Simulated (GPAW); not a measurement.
## H6PbCBr3N (Pm): changed settings of a GW run in GPAW

Aim: change inputs of a GW run on H6PbCBr3N (Pm) and see what moves.

Program: GPAW 26.7.0. Level of theory: LDA and many-body steps on it, plane waves. Results are calculated unless marked as measured.

### Step 1. Set-up

The structure is monoclinic, space group Pm (No. 6). Conventional cell: a = 6.039 Å, b = 6.060 Å, c = 6.128 Å, α = 90.00°, β = 90.07°, γ = 90.00°. Nearest to H lie 1 N at 1.04 Å. H has 1 N at 1.04 Å nearest. Nearest to H lie 1 C at 1.09 Å. H has 1 C at 1.10 Å nearest. Nearest to Pb lie 6 Br at 2.98 to 3.11 Å. C has 3 H at 1.09 to 1.10 Å and 1 N at 1.49 Å nearest. Farther neighbours and most contacts between anions are not listed.

Structure file:

```
H Pb C Br N
1.0
     6.03853    0.00000    0.00000
     0.00000    6.05968    0.00000
    -0.00768    0.00000    6.12817
H Pb C Br N
6 1 1 3 1
Cartesian
  1.3105 5.2241 5.9332
  1.0720 0.0000 1.2173
  4.9819 5.1625 0.3776
  5.2433 0.0000 4.9743
  4.9819 0.8972 0.3776
  1.3105 0.8356 5.9332
  2.8662 3.0298 2.9292
  5.4108 0.0000 6.0578
  2.5893 3.0298 5.9612
  2.6219 0.0000 3.1420
  5.8331 3.0298 2.7009
  0.8488 0.0000 0.1990
```

The cell and positions are those that the Materials Project relaxed with its own functionals (PBE, PBE+U or r2SCAN), kept fixed. Spin-orbit coupling is left out unless a step names it.

### Step 2. Base

This step: GPAW 26.7.0; G0W0 on LDA, plane waves, PAW.

G0W0 replaces the xc potential by the self-energy, built once from these orbitals. Only a window of levels is corrected, while the sums run over the empty bands that the input names.

run.py

```python
import json
import numpy as np
from gpaw.mpi import world
from gpaw.response.g0w0 import G0W0

gw = G0W0('full.gpw',
    filename='gw',
    kpts=[0, 7],
    bands=(23, 27),
    ecut=39,
    nbands=124,
    integrate_gamma='WS',
    ppa=True)
gw.calculate()
res = {mode: {k: v for k, v in r.items() if k != 'sigma_eskwn'}
       for mode, r in gw.all_results.items()}

if world.rank == 0:
    with open('result.json', 'w') as f:
        json.dump(res, f, default=lambda x: x.tolist())
```

Run with:

```sh
> mpirun -n 8 gpaw python run.py
```

Numbers of over 12 decimals in the logs are rounded to 6 here.

The log of the run:

```text
Using integrator: PointIntegrator
FrequencyGridDescriptor(from 0.000+0.000j to 0.000+27.211j eV, 2 points)
Nonperiodic BCs:  [False False False]
Using integrator: PointIntegrator
FrequencyGridDescriptor(from 0.000+0.000j to 0.000+27.211j eV, 2 points)
Nonperiodic BCs:  [False False False]
  ___  _ _ _
 |   || | | |
 | | || | | |
 |__ ||_____|
 |___|

BZ k-points: Symmetries present (total): 2

  [... matrices ...]
8 k-points: 2 x 2 x 2 Monkhorst-Pack grid + [1/4,1/4,1/4]
8 k-points in the irreducible part of the Brillouin zone
       k-points in crystal coordinates                weights
   0:     0.00000000    0.00000000    0.00000000          1/8
   1:     0.00000000    0.00000000    0.50000000          1/8
   2:     0.00000000    0.50000000    0.00000000          1/8
   3:     0.00000000    0.50000000    0.50000000          1/8
   4:     0.50000000    0.00000000    0.00000000          1/8
   5:     0.50000000    0.00000000    0.50000000          1/8
   6:     0.50000000    0.50000000    0.00000000          1/8
   7:     0.50000000    0.50000000    0.50000000          1/8

Distributing spins, k-points and bands (1 x 2 x 4) over 8 processes
Number of blocks: 1

Quasi particle states:
k-points (IBZ indices): [0, 7]
Band range: (23, 27)
  [... matrices ...]
Computational parameters:
Plane wave cut-off: 39 eV
Number of bands: 124
Coulomb cutoff: None
Broadening: 0.1 eV

fxc modes: GW
Kernel: RPA
Using Godby-Needs plasmon-pole approximation:
  Fitting energy: i*E0, E0 = 1.000 Hartree
Summing all q:

Calculating screened Coulomb potential
No Coulomb truncation
FrequencyGridDescriptor(from 0.000+0.000j to 0.000+27.211j eV, 2 points)
Removing empty qpoint cache files...

Calculating chi0 body with:
    Ground state adapter containing:
    Number of spins: 1
    Number of kpoints: 8
    Number of irreducible kpoints: 8
    Number of completely occupied states: 25
    Number of partially occupied states: 25
    Occupied states memory: 16.355515 M / cpu

    Linear response parametrization:
    q_c: [0.0, 0.0, 0.0]
    Number of frequency points: 2
    Planewave cutoff: 39.0
    Number of bands: 124
    Number of planewaves: 123
    Broadening (eta): 1e-06
    comm.size: 8
    kncomm.size: 8
    blockcomm.size: 1

    Memory estimate of potentially large arrays:
        chi0_wGG: 0.461700 M / cpu
Integrating chi0 body.

Symmetries of q_c:
    Direct symmetries (Uq -> q): 2
    Indirect symmetries (TUq -> q): 2
In total 4 allowed symmetries.

  [... matrices ...]
8 groups of equivalent kpoints. 0.0% reduction.

Integral kind: response function
Integrating chi0 head and wings.

Symmetries of q_c:
    Direct symmetries (Uq -> q): 2
    Indirect symmetries (TUq -> q): 2
In total 4 allowed symmetries.

  [... matrices ...]
8 groups of equivalent kpoints. 0.0% reduction.

Integral kind: response function wings

Calculating chi0 body with:
    Ground state adapter containing:
    Number of spins: 1
    Number of kpoints: 8
    Number of irreducible kpoints: 8
    Number of completely occupied states: 25
    Number of partially occupied states: 25
    Occupied states memory: 16.355515 M / cpu

    Linear response parametrization:
[... the further q-points ...]

Results:
f:      Occupation numbers
eps:     KS-eigenvalues [eV]
vxc:     KS vxc [eV]
exx:     Exact exchange [eV]
sigma:   Self-energies [eV]
dsigma:  Self-energy derivatives
Z:       Renormalization factors
qp:      QP-energies [eV]

k-point 0 (0): (0.000, 0.000, 0.000)                GW
band       f     eps     vxc     exx   sigma  dsigma       Z      qp
                                                                   GW
  23   1.000  -0.785 -15.329 -19.000   3.020  -0.271   0.787  -1.297
  24   1.000  -0.767 -15.346 -18.997   3.014  -0.272   0.786  -1.268
  25   0.000   4.075  -8.497  -4.271  -3.138  -0.191   0.840   4.989
  26   0.000   5.290 -13.212  -8.373  -3.128  -0.244   0.804   6.665

k-point 1 (7): (0.500, 0.500, 0.500)                GW
band       f     eps     vxc     exx   sigma  dsigma       Z      qp
                                                                   GW
  23   1.000  -0.557 -15.801 -19.395   3.001  -0.267   0.789  -1.025
  24   1.000   0.239 -17.250 -19.212   2.111  -0.244   0.804   0.358
  25   0.000   2.137 -12.040  -7.739  -2.831  -0.224   0.817   3.338
  26   0.000   2.150 -12.002  -7.670  -2.845  -0.223   0.818   3.366
```

The job ended after 26 s (8 MPI ranks of AMD EPYC 7R43, shared host; peak memory 3.9 GiB).

Numbers from this step:

| Property | Result |
| --- | --- |
| G0W0 gap on the points computed | 2.981 eV |
| least direct G0W0 gap on the computed points | 2.981 eV |
| Z at the valence top | 0.8041 |
| Z at the conduction bottom | 0.8171 |
| starting gap on the mesh | 1.898 eV |
| k of the valence top | 0.5, 0.5, 0.5 |
| k of the conduction bottom | 0.5, 0.5, 0.5 |

The gap on the mesh goes from 1.90 eV to 2.98 eV, a correction of +1.08 eV.

### Step 3. Fewer bands

Edit run.py of step 2 so:

```diff
@@ -9,4 +9,4 @@
     bands=(23, 27),
-    ecut=39,
-    nbands=124,
+    ecut=52,
+    nbands=35,
     integrate_gamma='WS',
```

Run with:

```sh
> mpirun -n 8 gpaw python run.py
```

The log of the run:

```text
Using integrator: PointIntegrator
FrequencyGridDescriptor(from 0.000+0.000j to 0.000+27.211j eV, 2 points)
Nonperiodic BCs:  [False False False]
Using integrator: PointIntegrator
FrequencyGridDescriptor(from 0.000+0.000j to 0.000+27.211j eV, 2 points)
Nonperiodic BCs:  [False False False]
  ___  _ _ _
 |   || | | |
 | | || | | |
 |__ ||_____|
 |___|

BZ k-points: Symmetries present (total): 2

  [... matrices ...]
8 k-points: 2 x 2 x 2 Monkhorst-Pack grid + [1/4,1/4,1/4]
8 k-points in the irreducible part of the Brillouin zone
       k-points in crystal coordinates                weights
   0:     0.00000000    0.00000000    0.00000000          1/8
   1:     0.00000000    0.00000000    0.50000000          1/8
   2:     0.00000000    0.50000000    0.00000000          1/8
[...]
6:     0.50000000    0.50000000    0.00000000          1/8
   7:     0.50000000    0.50000000    0.50000000          1/8

Distributing spins, k-points and bands (1 x 2 x 4) over 8 processes
Number of blocks: 1

Quasi particle states:
k-points (IBZ indices): [0, 7]
Band range: (23, 27)
  [... matrices ...]
Computational parameters:
Plane wave cut-off: 52 eV
Number of bands: 35
Coulomb cutoff: None
Broadening: 0.1 eV

fxc modes: GW
Kernel: RPA
Using Godby-Needs plasmon-pole approximation:
  Fitting energy: i*E0, E0 = 1.000 Hartree
Summing all q:

Calculating screened Coulomb potential
No Coulomb truncation
FrequencyGridDescriptor(from 0.000+0.000j to 0.000+27.211j eV, 2 points)
Removing empty qpoint cache files...

Calculating chi0 body with:
    Ground state adapter containing:
    Number of spins: 1
    Number of kpoints: 8
    Number of irreducible kpoints: 8
    Number of completely occupied states: 25
    Number of partially occupied states: 25
[...]
Number of frequency points: 2
    Planewave cutoff: 52.0
    Number of bands: 35
    Number of planewaves: 179
    Broadening (eta): 1e-06
    comm.size: 8
    kncomm.size: 8
    blockcomm.size: 1

    Memory estimate of potentially large arrays:
        chi0_wGG: 0.977814 M / cpu
Integrating chi0 body.

Symmetries of q_c:
    Direct symmetries (Uq -> q): 2
    Indirect symmetries (TUq -> q): 2
In total 4 allowed symmetries.

  [... matrices ...]
8 groups of equivalent kpoints. 0.0% reduction.

Integral kind: response function
Integrating chi0 head and wings.

Symmetries of q_c:
    Direct symmetries (Uq -> q): 2
    Indirect symmetries (TUq -> q): 2
In total 4 allowed symmetries.

  [... matrices ...]
8 groups of equivalent kpoints. 0.0% reduction.

Integral kind: response function wings

Calculating chi0 body with:
    Ground state adapter containing:
    Number of spins: 1
    Number of kpoints: 8
    Number of irreducible kpoints: 8
    Number of completely occupied states: 25
    Number of partially occupied states: 25
    Occupied states memory: 16.355515 M / cpu

    Linear response parametrization:
[... the further q-points ...]

Results:
f:      Occupation numbers
eps:     KS-eigenvalues [eV]
vxc:     KS vxc [eV]
exx:     Exact exchange [eV]
sigma:   Self-energies [eV]
dsigma:  Self-energy derivatives
Z:       Renormalization factors
qp:      QP-energies [eV]

k-point 0 (0): (0.000, 0.000, 0.000)                GW
band       f     eps     vxc     exx   sigma  dsigma       Z      qp
                                                                   GW
  23   1.000  -0.785 -15.329 -19.000   3.434  -0.318   0.759  -0.965
  24   1.000  -0.767 -15.346 -18.997   3.430  -0.320   0.757  -0.934
  25   0.000   4.075  -8.497  -4.271  -1.905  -0.183   0.845   6.037
[...]
k-point 1 (7): (0.500, 0.500, 0.500)                GW
band       f     eps     vxc     exx   sigma  dsigma       Z      qp
                                                                   GW
[...]
25   0.000   2.137 -12.040  -7.739  -1.671  -0.229   0.814   4.277
  26   0.000   2.150 -12.002  -7.670  -1.677  -0.228   0.814   4.312
```

Run time: 17 s. Hardware: 8 MPI ranks; peak memory 3.8 GiB; 2.1 min of CPU time.

This step gave:

* G0W0 gap on the points computed: 3.562 eV
* least direct G0W0 gap on the computed points: 3.562 eV
* Z at the valence top: 0.7905
* Z at the conduction bottom: 0.8136
* starting gap on the mesh: 1.898 eV
* k of the valence top: 0.5, 0.5, 0.5
* k of the conduction bottom: 0.5, 0.5, 0.5

### Step 4. No empty band in the sums

Edit run.py of step 3 so:

```diff
@@ -10,3 +10,3 @@
     ecut=52,
-    nbands=35,
+    nbands=25,
     integrate_gamma='WS',
```

Run with:

```sh
> mpirun -n 8 gpaw python run.py
```

The log of the run:

```text
Using integrator: PointIntegrator
FrequencyGridDescriptor(from 0.000+0.000j to 0.000+27.211j eV, 2 points)
Nonperiodic BCs:  [False False False]
Using integrator: PointIntegrator
FrequencyGridDescriptor(from 0.000+0.000j to 0.000+27.211j eV, 2 points)
Nonperiodic BCs:  [False False False]
  ___  _ _ _
 |   || | | |
 | | || | | |
 |__ ||_____|
 |___|

BZ k-points: Symmetries present (total): 2

  [... matrices ...]
8 k-points: 2 x 2 x 2 Monkhorst-Pack grid + [1/4,1/4,1/4]
8 k-points in the irreducible part of the Brillouin zone
       k-points in crystal coordinates                weights
   0:     0.00000000    0.00000000    0.00000000          1/8
   1:     0.00000000    0.00000000    0.50000000          1/8
   2:     0.00000000    0.50000000    0.00000000          1/8
[...]
6:     0.50000000    0.50000000    0.00000000          1/8
   7:     0.50000000    0.50000000    0.50000000          1/8

Distributing spins, k-points and bands (1 x 2 x 4) over 8 processes
Number of blocks: 1

Quasi particle states:
k-points (IBZ indices): [0, 7]
Band range: (23, 27)
  [... matrices ...]
Computational parameters:
Plane wave cut-off: 52 eV
Number of bands: 25
Coulomb cutoff: None
Broadening: 0.1 eV

fxc modes: GW
Kernel: RPA
Using Godby-Needs plasmon-pole approximation:
  Fitting energy: i*E0, E0 = 1.000 Hartree
Summing all q:

Calculating screened Coulomb potential
No Coulomb truncation
FrequencyGridDescriptor(from 0.000+0.000j to 0.000+27.211j eV, 2 points)
Removing empty qpoint cache files...

Calculating chi0 body with:
    Ground state adapter containing:
    Number of spins: 1
    Number of kpoints: 8
    Number of irreducible kpoints: 8
    Number of completely occupied states: 25
    Number of partially occupied states: 25
[...]
Number of frequency points: 2
    Planewave cutoff: 52.0
    Number of bands: 25
    Number of planewaves: 179
    Broadening (eta): 1e-06
    comm.size: 8
    kncomm.size: 8
    blockcomm.size: 1

    Memory estimate of potentially large arrays:
        chi0_wGG: 0.977814 M / cpu
Integrating chi0 body.

Symmetries of q_c:
    Direct symmetries (Uq -> q): 2
    Indirect symmetries (TUq -> q): 2
In total 4 allowed symmetries.

  [... matrices ...]
8 groups of equivalent kpoints. 0.0% reduction.

Integral kind: response function
Integrating chi0 head and wings.

Symmetries of q_c:
    Direct symmetries (Uq -> q): 2
    Indirect symmetries (TUq -> q): 2
In total 4 allowed symmetries.

  [... matrices ...]
8 groups of equivalent kpoints. 0.0% reduction.

Integral kind: response function wings

Calculating chi0 body with:
    Ground state adapter containing:
    Number of spins: 1
    Number of kpoints: 8
    Number of irreducible kpoints: 8
    Number of completely occupied states: 25
    Number of partially occupied states: 25
    Occupied states memory: 16.355515 M / cpu

    Linear response parametrization:
[... the further q-points ...]

Results:
f:      Occupation numbers
eps:     KS-eigenvalues [eV]
vxc:     KS vxc [eV]
exx:     Exact exchange [eV]
sigma:   Self-energies [eV]
dsigma:  Self-energy derivatives
Z:       Renormalization factors
qp:      QP-energies [eV]

k-point 0 (0): (0.000, 0.000, 0.000)                GW
band       f     eps     vxc     exx   sigma  dsigma       Z      qp
                                                                   GW
  23   1.000  -0.785 -15.329 -19.000     nan     nan     nan     nan
  24   1.000  -0.767 -15.346 -18.997     nan     nan     nan     nan
  25   0.000   4.075  -8.497  -4.271     nan     nan     nan     nan
[...]
k-point 1 (7): (0.500, 0.500, 0.500)                GW
band       f     eps     vxc     exx   sigma  dsigma       Z      qp
                                                                   GW
[...]
25   0.000   2.137 -12.040  -7.739     nan     nan     nan     nan
  26   0.000   2.150 -12.002  -7.670     nan     nan     nan     nan
```

Run time: 14 s. Hardware: 8 MPI ranks; peak memory 4 GiB.

The run ended normally, though the input holds a fault or crude settings.

The fault put into this input: no empty band in the sums.

### Step 5. The runs together

Times are wall times on 8 MPI ranks of AMD EPYC 7R43, shared host, good to a factor of about two.

```csv
run,mesh,bands,screening cutoff (eV),DFT gap (eV),gap on the mesh (eV),direct (eV),time
base,2×2×2,124,39,1.898,2.981,2.981,26 s
fewer bands,2×2×2,35,52,1.898,3.562,3.562,17 s
```

### Step 6. What came out

```json
{
  "base": "2.981 eV",
  "fewer bands": "3.562 eV",
  "known limits": "not at the basis limit; no spin-orbit coupling; coarse k mesh"
}
```

What this shows: Fewer bands: +0.581 eV against base (keys changed: ecut_chi and nbands; the shift is their joint effect). Bands and cutoff are finite, so the gap is not at the basis limit. The miss can reach some tenths of an eV and take either sign; the mesh is an error of its own. These stock PAW sets were not made for GW; the filled d or f shell of Br lies in the frozen core, which bears on start and correction. In the G0W0 runs levels were corrected at 2 k points alone, so a gap called «on the mesh» is the least over those, and an edge elsewhere would be missed. The 2×2×2 mesh is coarse for this cell, which bears on the long-range parts of exchange and screening. Where an edge is built on 6p states of lead, bismuth or thallium, scalar-relativistic gaps usually stand too wide, by a few tenths to over one eV. The many-body steps are scalar-relativistic: spin-orbit coupling is not in them.

[Paths, hosts, dates, memory and timing lines, banners, echoed tables and standing remarks are left out of the program output.]

[Logs are printed without paths, hosts, clocks, repeated set-up lines and the standing remarks that a program may print on its own settings, such as how far it seeks lower states.]

[Runs of the session that timed out or met a known fault of the program may be left out.]

[Hosts, paths, dates, database ids (printed as entryN), source tags and the programs' standing remarks are cut or masked in the printed files.]
